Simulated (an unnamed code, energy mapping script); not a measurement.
# Spin model of MnBr2 from collinear orders

Wanted: the magnetic order of MnBr2, its couplings and an estimate of its ordering temperature, by PBE+U (4 eV).

Method: PBE with U = 4 eV on Mn d, ortho-atomic projectors; plane waves, U on orthogonalised atomic orbitals unless named otherwise, collinear spin, no spin–orbit coupling, in the unnamed code.

## 1. The structure

It takes space group R-3m (No. 166, trigonal). Conventional cell: a = 3.875 Å, b = 3.875 Å, c = 19.810 Å, α = 90.00°, β = 90.00°, γ = 120.00°. Nearest to Mn lie 6 Br at 2.70 Å. Br has 3 Mn at 2.70 Å nearest. Farther neighbours and most contacts between anions are not listed.

The cell comes from a database of computed structures, and need not be the one that the compound takes in experiment.

The U corrects the self-interaction that lets semilocal functionals spread d and f electrons too far. Its value here is typed, not computed.

## 2. Which atoms carry moments

One run in the crystal's own cell, under PBE with U = 3.8 eV on Mn d, ortho-atomic projectors, shows which elements keep a moment. Transition or f elements with 0.3 μB or more enter the spin model; moments induced on other atoms do not.

Contents of input.yaml:

```yaml
crystal:
  lattice:
    - [1.937250233, 1.118471943, 6.603203142]
    - [-1.937250233, 1.118471943, 6.603203142]
    - [0.0, -2.236943887, 6.603203142]
  atoms:
    - { symbol: Mn, position: [0.0, 0.0, 0.0], spin: 4.5 }
    - { symbol: Br, position: [0.74260904, 0.74260904, 0.74260904] }
    - { symbol: Br, position: [0.25739096, 0.25739096, 0.25739096] }
magnetization:
  spin_polarized: true
kpoints:
  mp_grid: { grid: [8, 8, 8] }
hamiltonian:
  xc: pbe
  hubbard:
    sites: [{ species: Mn, l: d, u_eff: 3.8 }]
    projectors: ortho-atomic
scf:
  occupations: { method: fermi_dirac, width: 0.05 }
output:
  eigenvalues: true
```

On the command line:

```
$ dft run input.yaml --threads 4 --pin off --max-ram 8192MiB --backend cpu --events-out ev --progress --plain --runs-dir out
```

Numbers of over 12 decimals in the logs are rounded to 6 here.

Log:

```text
basis.fft_grid_basis auto: the FFT boxes are laid along the combinations [[1, 0, -1], [0, 1, -1], [0, 0, 1]] of the cell's own vectors, 3.875, 3.875 and 6.972 Å long. The dense box has 27×27×48 points. Along the cell's own vectors, as sized, it would have 48×48×48, 3.16 times as many. Of the 12 symmetry operations that the crystal satisfies within crystal.symmetry.tolerance (time reversal apart; of a slab, those that [...]
Engine: dft, aarch64-unknown-linux-gnu
Pseudopotentials: kind: paw
Pseudopotential: Mn, paw, valence charge 15, recommended cutoff 420 eV (normal), Mn.paw
Pseudopotential: Br, paw, valence charge 7, recommended cutoff 420 eV (normal), Br.paw
Functional definition: PBE
  parameter kappa = 0.804
  parameter beta = 0.066725
  exchange = pbe_x(kappa = kappa, mu = beta*pi^2/3)
  correlation = pbe_c(beta = beta)
Crystal: 3 atoms, lattice volume = 85.845 Å³
Basis set: ecut = 420 eV, 1703 PW (Γ), FFT grids on a1−a3, a2−a3, a3
Bands: 21, of which v1, the nominal top of the filled ones, is band 15 counted from 1 (14 counted from 0)
Symmetry: 12 space group operations
Space group: R-3m (ITA 166), of the structure as read, at distance tolerance 4.4e-5 Å
Magnetic group: BNS 166.97 (UNI 1327), of the structure as read, at distance tolerance 4.4e-5 Å
k-points: 65 of 512
Non-local potential: Mn, projectors of the file, l = 0: 3, l = 1: 2, l = 2: 3, l = 3: 1
Non-local potential: Br, projectors of the file, l = 0: 2, l = 1: 2, l = 2: 2
PAW form: soft (Blöchl's): semilocal exchange-correlation on the pseudo side does not see the compensation charge
PAW one-centre angular grid: Mn, 590 points (default); XC on 64 Gauss nodes
PAW one-centre angular grid: Br, 110 points (default); XC on 64 Gauss nodes
Initial density: superposition of atomic densities (chi_scale 0.1, normalization cell, long waves kept (reshape's long-wave potential 0.23 eV rms))
Starting moments: Σ|m| = 4.5 μB on 1 of 3 sites
Initial wavefunctions: pseudopotential atomic-orbital guess
Functional: x = pbe(κ = 0.804, μ = 0.219515), c = pbe(β = 0.066725)
SCF iter   1: F=—  HF=-9473.338400 eV  |F-HF|=—  |Δ(HF+E_count)|=         —  Δρ=3.05e-1 (↑7.66e-2 ↓3.05e-1)  dr2=1.68e2  dr2_m=1.19e1  M=0.789 μB ∫|m|=1.510 μB  β_m=0.30  ethr=3.10e-3  ⟨swp⟩=6.2  Hψ=13705  notcnv=0
preconditioner: auto → Kerker (q_TF=auto, 2.277 Å⁻¹)  [metal: Δε(μ)=0.015 eV  Ē_g=10.094 eV  σ=0.050 eV  W_gap=0.08  n_scr=22 (ndim 8)  ℏωp=18.4 eV  f_vac=0.096  D(μ)=4.77/eV (n_scr^D=42)]
spin=Collinear: Kerker preconditioning applied to the charge; magnetization (m = ρ↑ − ρ↓) channel mixes plain (no charge-response kernel on spin).
[...]
iter 11 met the thresholds in force, and the SCF goes on: an eigenvalue changes by 0.12 meV, over its tolerance of 0.06 meV (output.eigenvalues, Limitations)
SCF iter  11: F=-9466.976418 eV  HF=-9466.976418 eV  |F-HF|=5.27e-8  |Δ(HF+E_count)|=   1.38e-6  Δρ=2.24e-6 (↑1.98e-6 ↓2.24e-6)  dr2=2.32e-8  dr2_m=4.29e-10  M=5.000 μB ∫|m|=5.001 μB  β_m=0.97  ethr=3.45e-10  ⟨swp⟩=8.1  Hψ=12998  notcnv=0
iter 12 met the thresholds in force, and the SCF goes on: an eigenvalue changes by 0.09 meV, over its tolerance of 0.06 meV (output.eigenvalues, Limitations)
SCF iter  12: F=-9466.976418 eV  HF=-9466.976418 eV  |F-HF|=3.71e-9  |Δ(HF+E_count)|=   5.58e-8  Δρ=1.44e-6 (↑1.44e-6 ↓7.02e-7)  dr2=2.89e-9  dr2_m=1.60e-10  M=5.000 μB ∫|m|=5.001 μB  β_m=1.00  ethr=8.02e-11  ⟨swp⟩=1.5  Hψ=8044  notcnv=0
Mixer restart at iter 12: flushing history
SCF iter  13: F=-9466.976418 eV  HF=-9466.976418 eV  |F-HF|=5.49e-9  |Δ(HF+E_count)|=   7.15e-9  Δρ=1.93e-6 (↑1.93e-6 ↓8.61e-7)  dr2=5.06e-9  dr2_m=2.65e-10  M=5.000 μB ∫|m|=5.001 μB  ethr=9.97e-12  ⟨swp⟩=1.1  Hψ=7881  notcnv=0
SCF 1 converged in 13 iterations: F = -9466.976418 eV  dr2 = 5.06e-9
[...]
SCF converged after 13 iterations
an eigenvalue changed by more than its tolerance at an iteration that met the thresholds in force, so the SCF went on 2 times, its first undamped step at iteration 12: the last check found none over its tolerance
Magnetization: 5.0000 μB (17.0000 up, 12.0000 down)
Absolute magnetization: 5.0006 μB (∫|ρ↑−ρ↓|, with the PAW one-centre terms)
Spin contamination: 0.0093 ħ² per cell (⟨S²⟩ above its minimum at these occupations)
Per-site moments (μB) at R_I (Å): [(4.554566, 1.112000), (0.056866, 1.112000), (0.056866, 1.112000)]
Free energy (F): -9466.976418 eV
Harris-Foulkes:  -9466.976418 eV  (|F-HF|=5.49e-9)
Internal energy: -9466.976418 eV  (E = F + TS)
E sigma→0 (E₀):  -9466.976418 eV
Fermi energy:    5.345995 eV
--- Per-component energies (eV) ---
  E_band       = -436.729710
  E_kinetic    = 563.580484
  E_local      = -3884.412201  (includes V_loc(G=0)·N_el)
  E_nonlocal   = 394.976761
  E_hartree    = 1589.476678
  E_xc         = -638.819671
  E_vxc        = -347.414753  (∫ρ·V_xc dr)
  E_hubbard    = 0.497432  (on-site DFT+U / exact-exchange correction)
  E_vhub       = -9.012631  (the Hubbard potential's part of the band-sum identity)
  E_paw        = -5801.178052  (= ΣΔE_a)
  E_vpaw       = -333.405377  (= ΣTr[D̂ρ^β])
  E_aug_tail   = -0.000010  (compensation charges beyond the density's cutoff)
  E_ewald      = -1691.097837
  E_smearing   = -0.000000  (= −TS)
  E_closure    = -0.000000  (closes the sum)
  Σ components = -9466.976418   (vs F -9466.976418, Δ=0.00e0)
--- Band table (eV; the first three rows and the last of 130) ---
  k-point 0 ↑: bands = [... 11 lower, 0.6713, 2.7859, 2.7859, 2.8252, 3.5983, 3.5983, 7.0324, 8.7701, ... 2 higher]
  k-point 1 ↑: bands = [... 11 lower, 0.6048, 2.3049, 2.6691, 2.7854, 3.2079, 3.5370, 7.6741, 9.4027, ... 2 higher]
  k-point 2 ↑: bands = [... 11 lower, 0.4224, 1.5612, 2.1319, 2.3279, 3.0684, 3.4549, 8.6228, 9.7450, ... 2 higher]
  k-point 64 ↓: bands = [... 11 lower, 2.8196, 7.4463, 7.4463, 7.4671, 8.0561, 8.0561, 9.2199, 9.2952, ... 2 higher]
Occupation matrices written to <dir>
```

It took 5 s on 4 threads of Arm Neoverse V2, shared host; peak memory 0.51 GiB; 18 s of CPU time.

In the SCF lines HF is the Harris–Foulkes energy and dr2 the Hartree energy of the density residual, in eV; the loop may stop once dr2 is under the threshold and the program's other checks hold. Hψ counts applications of the Hamiltonian.

Spin moment in the sphere by atom:

```
atom  spin moment in the sphere (μB)
 Mn1                            4.55
 Br2                            0.06
 Br3                            0.06
```

The run ends ferromagnetic; Mn carries the moments.

## 3. One set of occupation matrices for all orders

A corrected shell can settle in several orbital fillings. One parallel run, with an occupation width a fifth wider than the orders use, therefore is to supply the occupation matrices. All orders start from them.

input.yaml, the sections that differ from step 2:

```yaml
kpoints:
  mp_grid: { grid: [6, 6, 6] }
hamiltonian:
  xc: pbe
  hubbard:
    sites: [{ species: Mn, l: d, u_eff: 4.0 }]
    projectors: ortho-atomic
scf:
  occupations: { method: fermi_dirac, width: 0.06 }
# crystal, magnetization, output: as in step 2
```

Log:

```text
[...]
Crystal: 3 atoms, lattice volume = 85.845 Å³
Basis set: ecut = 420 eV, 1703 PW (Γ), FFT grids on a1−a3, a2−a3, a3
Bands: 21, of which v1, the nominal top of the filled ones, is band 15 counted from 1 (14 counted from 0)
Symmetry: 12 space group operations
[...]
k-points: 32 of 216
[...]
Starting moments: Σ|m| = 4.5 μB on 1 of 3 sites
[...]
SCF iter   1: F=—  HF=-9472.973728 eV  |F-HF|=—  |Δ(HF+E_count)|=         —  Δρ=2.93e-1 (↑7.53e-2 ↓2.93e-1)  dr2=1.58e2  dr2_m=1.08e1  M=1.042 μB ∫|m|=1.562 μB  β_m=0.30  ethr=3.10e-3  ⟨swp⟩=6.2  Hψ=6669  notcnv=0
[...]
SCF iter  11: F=-9466.950061 eV  HF=-9466.950061 eV  |F-HF|=3.86e-8  |Δ(HF+E_count)|=   7.23e-7  Δρ=1.97e-6 (↑1.74e-6 ↓1.97e-6)  dr2=1.75e-8  dr2_m=8.58e-11  M=5.000 μB ∫|m|=5.001 μB  ethr=3.45e-10  ⟨swp⟩=7.9  Hψ=6310  notcnv=0
SCF 1 converged in 11 iterations: F = -9466.950061 eV  dr2 = 1.75e-8
[...]
SCF converged after 11 iterations
Magnetization: 5.0000 μB (17.0000 up, 12.0000 down)
Absolute magnetization: 5.0007 μB (∫|ρ↑−ρ↓|, with the PAW one-centre terms)
[...]
Per-site moments (μB) at R_I (Å): [(4.560036, 1.112000), (0.054573, 1.112000), (0.054573, 1.112000)]
Free energy (F): -9466.950061 eV
[...]
Internal energy: -9466.950061 eV  (E = F + TS)
E sigma→0 (E₀):  -9466.950061 eV
Fermi energy:    5.371167 eV
[...]
--- Band table (eV; the first three rows and the last of 64) ---
  k-point 0 ↑: bands = [... 11 lower, 0.6216, 2.7897, 2.7897, 2.8297, 3.5821, 3.5821, 7.0312, 8.7685, ... 2 higher]
  k-point 1 ↑: bands = [... 11 lower, 0.5102, 2.0434, 2.5762, 2.6336, 3.0770, 3.4905, 8.0440, 9.6890, ... 2 higher]
  k-point 2 ↑: bands = [... 11 lower, 0.3196, 1.0174, 1.7803, 2.0481, 3.0616, 3.4112, 8.6119, 9.8420, ... 2 higher]
  k-point 31 ↓: bands = [... 11 lower, 2.8214, 7.5233, 7.5233, 7.5320, 8.1173, 8.1173, 9.2302, 9.2945, ... 2 higher]
Occupation matrices written to <dir>
```

Elapsed: 1.9 s, on 4 threads; peak memory 0.41 GiB.

This step gave:

- final state: ferromagnetic
- electrons in the corrected shells: 5.262 e
- largest moment: 4.56 μB

## 4. Parallel start in cell A (6 atoms)

The parallel order is the zero of energy for this cell and mesh.

Contents of input.yaml:

```yaml
crystal:
  lattice:
    - [-3.874500466, 0.0, 0.0]
    - [0.0, 6.71083166, 0.0]
    - [1.937250233, -1.118471943, -6.603203142]
  atoms:
    - { symbol: Mn, position: [0.0, 0.0, 0.0], spin: 4.5 }
    - { symbol: Mn, position: [0.5, 0.5, 0.0], spin: 4.5 }
    - { symbol: Br, position: [0.88608644, 0.62869548, 0.77217288] }
    - { symbol: Br, position: [0.38608644, 0.12869548, 0.77217288] }
    - { symbol: Br, position: [0.61391356, 0.87130452, 0.22782712] }
    - { symbol: Br, position: [0.11391356, 0.37130452, 0.22782712] }
magnetization:
  spin_polarized: true
kpoints:
  mp_grid: { grid: [5, 3, 5] }
hamiltonian:
  xc: pbe
  hubbard:
    sites:
      - { species: Mn, l: d, u_eff: 4.0 }
      - { site: 0, l: d, u_eff: 4.0, starting_ns: [{ spin: up, occupation_matrix: mn1_major }, { spin: down, occupation_matrix: mn1_minor }] }
      - { site: 1, l: d, u_eff: 4.0, starting_ns: [{ spin: up, occupation_matrix: mn1_major }, { spin: down, occupation_matrix: mn1_minor }] }
    projectors: ortho-atomic
    occupation_matrices:
      mn1_major:
        matrix:
          - [0.999, 0.0, 0.0, 0.0, 0.0]
          - [0.0, 0.998, 0.0, 0.0, 0.001]
          - [0.0, 0.0, 0.998, 0.001, 0.0]
          - [0.0, 0.0, 0.001, 0.998, 0.0]
          - [0.0, 0.001, 0.0, 0.0, 0.998]
      mn1_minor:
        matrix:
          - [0.019, 0.0, 0.0, 0.0, 0.0]
          - [0.0, 0.074, 0.0, 0.0, -0.042]
          - [0.0, 0.0, 0.074, -0.042, 0.0]
          - [0.0, 0.0, -0.042, 0.052, 0.0]
          - [0.0, -0.042, 0.0, 0.0, 0.052]
scf:
  occupations: { method: fermi_dirac, width: 0.05 }
output:
  eigenvalues: true
  write_density: true
  write_potential: true
  elf: true
  volumetric_format: npy
```

Log:

```text
[...]
Crystal: 6 atoms, lattice volume = 171.691 Å³
Basis set: ecut = 420 eV, 3369 PW (Γ)
Bands: 41, of which v1, the nominal top of the filled ones, is band 29 counted from 1 (28 counted from 0)
Symmetry: 8 space group operations
[...]
k-points: 24 of 75
[...]
Starting moments: Σ|m| = 9 μB on 2 of 6 sites
[...]
SCF iter   1: F=—  HF=-18945.913195 eV  |F-HF|=—  |Δ(HF+E_count)|=         —  Δρ=2.93e-1 (↑7.50e-2 ↓2.93e-1)  dr2=3.15e2  dr2_m=2.14e1  M=2.247 μB ∫|m|=3.031 μB  β_m=0.30  ethr=3.10e-3  ⟨swp⟩=10.4  Hψ=9884  notcnv=0  defer=2
[...]
SCF iter  11: F=-18933.899381 eV  HF=-18933.899381 eV  |F-HF|=1.23e-7  |Δ(HF+E_count)|=   2.22e-6  Δρ=2.00e-6 (↑1.93e-6 ↓2.00e-6)  dr2=4.17e-8  dr2_m=3.24e-10  M=10.000 μB ∫|m|=10.002 μB  ethr=1.72e-10  ⟨swp⟩=12.0  Hψ=8834  notcnv=0
SCF 1 converged in 11 iterations: F = -18933.899381 eV  dr2 = 4.17e-8
[...]
SCF converged after 11 iterations
Magnetization: 10.0000 μB (34.0000 up, 24.0000 down)
Absolute magnetization: 10.0014 μB (∫|ρ↑−ρ↓|, with the PAW one-centre terms)
[...]
Per-site moments (μB) at R_I (Å): [(4.560016, 1.112000), (4.560016, 1.112000), (0.054603, 1.112000), (0.054603, 1.112000), (0.054603, 1.112000), (0.054603, 1.112000)]
Free energy (F): -18933.899381 eV
[...]
Internal energy: -18933.899381 eV  (E = F + TS)
E sigma→0 (E₀):  -18933.899381 eV
Fermi energy:    5.366300 eV
[...]
--- Specified on-site occupations, and those of the state reported ---
  electrons in the specified blocks: 10.5240 specified, 10.5232 found
  site 0 (l=d) ↓: largest change of an orbital's occupation 0.0007; electrons 0.2710 specified, 0.2711 found; spectral distance 0.0007
[...]
site 1 (l=d) ↑: largest change of an orbital's occupation 0.0005; electrons 4.9910 specified, 4.9905 found; spectral distance 0.0007
[...]
--- Band table (eV; the first three rows and the last of 48) ---
  k-point 0 ↑: bands = [... 25 lower, 1.5717, 1.7398, 2.7898, 2.7898, 2.8299, 3.0351, 3.3928, 3.5823, ... 8 higher]
  k-point 1 ↑: bands = [... 25 lower, 1.6319, 1.7103, 2.5306, 2.7710, 2.7710, 3.1855, 3.4356, 3.5996, ... 8 higher]
  k-point 2 ↑: bands = [... 25 lower, 1.6650, 1.7429, 2.0174, 2.7422, 2.7422, 3.4247, 3.5027, 3.6260, ... 8 higher]
  k-point 23 ↓: bands = [... 25 lower, 7.3814, 7.8384, 7.8808, 7.9575, 7.9996, 8.1715, 8.1898, 8.2108, ... 8 higher]
Occupation matrices written to <dir>
```

Wall time 7.1 s (4 threads); peak memory 0.69 GiB.

Spin moment in the sphere by atom:

```
atom  spin moment in the sphere (μB)
 Mn1                            4.56
 Mn2                            4.56
 Br3                            0.05
 Br4                            0.05
 Br5                            0.05
 Br6                            0.05
```

The run ends ferromagnetic.

Spin density in the ab plane at fractional z = 0.000, with atoms of Mn within 0.2 Å of it.

Ten even steps from '0' (0.0 e/Å³) to '9' (8.4 e/Å³), each cell a mean:
```
74100000000025
21000000000001
00000000000000
00000000000000
00000000000000
00000000000000
00000000000000
00000000000000
00000000000000
00000011100000
00000145310000
00000279510000
00000257410000
00000012100000
00000000000000
00000000000000
00000000000000
00000000000000
00000000000000
00000000000000
00000000000000
11000000000001
53100000000014
95100000000027
```
Columns run along a (3.9 Å), rows up along b (6.7 Å). Atoms in or near the plane, at fractional coordinates: Mn at (0.00, 0.00), Mn at (0.50, 0.50).

ELF in the ab plane at fractional z = 0.000, with atoms of Mn within 0.2 Å of it. It is the smooth field of the valence electrons, not physical close to the nuclei.

Ten even steps from '0' (0.09) to '9' (0.88), each cell a mean:
```
98410000000268
65200011100136
22000122210012
00000233210000
00000123210000
11000012100001
22000000000012
32100000000023
32100011100012
11000245420011
00002588741000
00002699851000
00002689841000
11001366520001
22100122200012
32100000000023
32100000000012
21000011100001
00000122200000
00000233210000
11000123210001
54200111100024
87410000000258
98510000000269
```
Columns run along a (3.9 Å), rows up along b (6.7 Å). Atoms in or near the plane, at fractional coordinates: Mn at (0.00, 0.00), Mn at (0.50, 0.50).

(Continued in part 2 of 2.)

[Logs and program files are shortened in this print: banners, set-up blocks, solver, clock and traceback lines can be left out without a mark of their own.]

[Logs are printed without paths, hosts, clocks, repeated set-up lines and the standing remarks that a program may print on its own settings, such as how far it seeks lower states.]

[Hosts, paths, dates, database ids (printed as entryN), source tags and the programs' standing remarks are cut or masked in the printed files.]

[Where a cell is said to come from a database of computed structures, the database is the Materials Project.]
